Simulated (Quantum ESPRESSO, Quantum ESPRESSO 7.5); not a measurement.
# Sr(110): thickness series by an ASE script

How thick must a slab of Sr(110) be?

Method: plane-wave DFT, PBE, GBRV ultrasoft pseudopotentials, in Quantum ESPRESSO 7.5.

Experimental background.

“Anisotropic work function of elemental crystals” (2019, arxiv:1902.07811) quotes from earlier work for Sr (polycrystalline sample, no single face): work function, loosely compared (polycrystalline sample, no single face) 2.59 eV.

This is a report of a sequence of runs, with most program output left out.

## (1) Set-up

The cell holds 8 atoms: 8 Sr. Cell: a = 6.080 Å, b = 4.299 Å, c = 30.047 Å, α = 90.0°, β = 90.0°, γ = 90.0°. It derives from Sr. Vacuum lies along c.

Coordinates:

```xyz
8
Lattice="6.0800 0.0000 0.0000 0.0000 4.2992 0.0000 0.0000 0.0000 30.0472" Properties=species:S:1:pos:R:3
Sr    3.0400    2.1496    7.5000
Sr    0.0000    0.0000    9.6496
Sr    3.0400    2.1496   11.7992
Sr    0.0000    0.0000   13.9488
Sr    3.0400    2.1496   16.0984
Sr    0.0000    0.0000   18.2480
Sr    3.0400    2.1496   20.3976
Sr    0.0000    0.0000   22.5472
```

## (2) Running the series

ASE writes the inputs, starts pw.x and reads the results. Under ESM bc1 the zero of energy of a symmetric slab is the vacuum, so the work function is minus the Fermi level.

run.py

```python
import json
import numpy as np
from ase.build import fcc110
from ase.calculators.espresso import Espresso, EspressoProfile

profile = EspressoProfile(command='mpirun -n 4 pw.x -nk 4', pseudo_dir='../pseudo')
pseudopotentials = {'Sr': 'sr_pbe_v1.uspp.F.UPF'}
system = {'ecutwfc': 40, 'ecutrho': 200, 'occupations': 'smearing', 'smearing': 'mv', 'degauss': 0.02}


def calculator(name, kpts, **extra):
    data = dict(control=dict(tprnfor=True, verbosity='high', disk_io='none'),
                system=system | extra,
                electrons=dict(conv_thr=1e-07, mixing_beta=0.4, mixing_mode='local-TF',
                               electron_maxstep=100))
    return Espresso(profile=profile, directory=name, pseudopotentials=pseudopotentials, kpts=kpts, input_data=data)


def centre(atoms):
    z = atoms.positions[:, 2]
    atoms.positions[:, 2] -= (z.max() + z.min()) / 2  # ESM wants the slab about z = 0
    return atoms


rows = []
for n in [3, 4, 5, 6, 7, 8]:
    slab = centre(fcc110('Sr', size=(1, 1, n), a=6.08, vacuum=7.5, periodic=True))
    slab.set_initial_magnetic_moments([0.0] * n)
    slab.calc = calculator(f'n{n}', (4, 8, 1), assume_isolated='esm', esm_bc='bc1')
    energy = slab.get_potential_energy()
    work = -slab.calc.get_fermi_level()
    force = slab.get_forces()[-1, 2]
    rows.append([n, energy, work, force])
    print(f'{n} layers: E = {energy:.5f} eV, work function {work:.3f} eV, force on the top atom {force:+.3f} eV/A')

n, energy = np.array(rows)[:, :2].T
slope, offset = np.polyfit(n[1:], energy[1:], 1)
area = np.linalg.norm(np.cross(*slab.cell[:2]))
gamma = offset / (2 * area) * 16.0218
print(f'bulk energy from the slope {slope:.5f} eV an atom; unrelaxed surface energy {gamma:.3f} J/m^2')
json.dump(dict(rows=rows, slope=slope, gamma=gamma), open('result.json', 'w'))
```

Command:

```sh
OMP_NUM_THREADS=1 python run.py
```

Run time: 20 min. Hardware: 4 MPI ranks of Intel Xeon Platinum 8488C (Sapphire Rapids), shared host; peak memory 2 GiB; 78 min of CPU time.

This step gave:

* surface energy: 0.4007 J/m²
* work function of the thickest slab: 2.567 eV

The work function by layers:

```
layers  work function (eV)
  3.00                2.56
  4.00                2.53
  5.00                2.59
  6.00                2.55
  7.00                2.56
  8.00                2.57
```

Table of force on the top atom along the normal by layers:

```
layers  force on the top atom along the normal (eV/Å)
  3.00                                         -0.139
  4.00                                        -0.0798
  5.00                                        -0.0586
  6.00                                        -0.0724
  7.00                                        -0.0783
  8.00                                        -0.0743
```

Table of energy less the bulk line's slope by layers:

```
layers  energy less the bulk line's slope (meV)
  3.00                                     1313
  4.00                                     1307
  5.00                                     1305
  6.00                                     1312
  7.00                                     1306
  8.00                                     1307
```

## (3) The script: PBE, SSSP efficiency

Level of this step: plane-wave DFT, PBE, SSSP efficiency pseudopotentials (Quantum ESPRESSO 7.5).

run.py is the input of step 2 with these lines changed:

```diff
@@ -6,4 +6,4 @@
 profile = EspressoProfile(command='mpirun -n 4 pw.x -nk 4', pseudo_dir='../pseudo')
-pseudopotentials = {'Sr': 'sr_pbe_v1.uspp.F.UPF'}
-system = {'ecutwfc': 40, 'ecutrho': 200, 'occupations': 'smearing', 'smearing': 'mv', 'degauss': 0.02}
+pseudopotentials = {'Sr': 'Sr_pbe_v1.uspp.F.UPF'}
+system = {'ecutwfc': 45, 'ecutrho': 360, 'occupations': 'smearing', 'smearing': 'mv', 'degauss': 0.02}
```

Command:

```sh
OMP_NUM_THREADS=1 python run.py
```

Run time: 24 min. Hardware: 4 MPI ranks; peak memory 3.6 GiB; 1.6 h of CPU time.

Table of work function by layers:

```
layers  work function (eV)
  3.00                2.56
  4.00                2.52
  5.00                2.58
  6.00                2.56
  7.00                2.56
  8.00                2.57
```

Force on the top atom along the normal against layers:

```
layers  force on the top atom along the normal (eV/Å)
  3.00                                         -0.141
  4.00                                        -0.0917
  5.00                                        -0.0716
  6.00                                        -0.0835
  7.00                                        -0.0712
  8.00                                        -0.0759
```

The energy less the bulk line's slope by layers:

```
layers  energy less the bulk line's slope (meV)
  3.00                                     1313
  4.00                                     1307
  5.00                                     1305
  6.00                                     1312
  7.00                                     1306
  8.00                                     1307
```

## (4) Running the series, with ecutrho = 20

Another try, with an input changed as a hurried user might.

Level of this step: plane-wave DFT, PBE, GBRV ultrasoft pseudopotentials (Quantum ESPRESSO 7.5).

run.py is the input of step 2 with these lines changed:

```diff
@@ -7,3 +7,3 @@
 pseudopotentials = {'Sr': 'sr_pbe_v1.uspp.F.UPF'}
-system = {'ecutwfc': 40, 'ecutrho': 200, 'occupations': 'smearing', 'smearing': 'mv', 'degauss': 0.02}
+system = {'ecutwfc': 40, 'ecutrho': 20, 'occupations': 'smearing', 'smearing': 'mv', 'degauss': 0.02}
 
@@ -14,3 +14,3 @@
                 electrons=dict(conv_thr=1e-07, mixing_beta=0.4, mixing_mode='local-TF',
-                               electron_maxstep=100))
+                               electron_maxstep=60))
     return Espresso(profile=profile, directory=name, pseudopotentials=pseudopotentials, kpts=kpts, input_data=data)
@@ -25,3 +25,3 @@
 rows = []
-for n in [3, 4, 5, 6, 7, 8]:
+for n in [3, 4, 5]:
     slab = centre(fcc110('Sr', size=(1, 1, n), a=6.08, vacuum=7.5, periodic=True))
```

Command:

```sh
OMP_NUM_THREADS=1 python run.py
```

Run time: 2 s. Hardware: 4 MPI ranks; peak memory 0.32 GiB.

The input was rejected at the start.

The fault put into the input: a density cutoff under four times the waves' (ecutrho = 20).

ecutrho can't lie under ecutwfc; four times for norm-conserving files and more for ultrasoft ones is the rule.

## (5) Worked from the printed numbers

γ = (E_N − N e_bulk)/(2A). The excess of the thickest slab is 1.307 eV and A = 26.139 Å²: 1.307/(2 × 26.139) × 16.02 = 0.40 J/m² (1 eV/Å² = 16.02 J/m²); the fit's intercept gives 0.40.

## (6) Summary of results

```
work function of the thickest slab, PBE, GBRV ultrasoft  : 2.57 eV
unrelaxed surface energy, PBE, GBRV ultrasoft            : 0.40 J/m²
work function of the thickest slab, PBE, SSSP efficiency : 2.57 eV
unrelaxed surface energy, PBE, SSSP efficiency           : 0.40 J/m²
```

**Reading.** The thickest slab gives a work function of 2.57 eV and the series an unrelaxed surface energy of 0.40 J/m² (PBE, GBRV ultrasoft). The work function swings by 0.06 eV over 3 to 8 layers and by 0.01 eV over the last step; confined states crossing the Fermi level and the finite mesh both contribute. From 3 layers on it stays within 0.1 eV. The force on the top atom of the thickest slab points inwards (0.07 eV/Å). The slabs are cut from the bulk at the tabulated lattice constant and not relaxed; the surface energy comes from a straight line through the energies of all but the thinnest slab.

Calculation against experiment:

```
                                                                     quantity  measured        PBE, GBRV  PBE, SSSP efficiency
work function, loosely compared (polycrystalline sample, no single face) (eV)      2.59  2.57 (-0.02 eV)       2.57 (-0.02 eV)
```

Measured values from arxiv:1902.07811 (2019).

**Verdict.** A polycrystal averages over faces, so this is a loose comparison.

[Logs are printed without paths, hosts, clocks, repeated set-up lines and the standing remarks that a program may print on its own settings, such as how far it seeks lower states.]

[Hosts, paths, dates, database ids (printed as entryN), source tags and the programs' standing remarks are cut or masked in the printed files.]

[Maps of the electrostatic potential energy from the unnamed code leave out the sawtooth potential of an applied field or a dipole correction, so their vacuum need not be flat; planar profiles and work functions include it.]
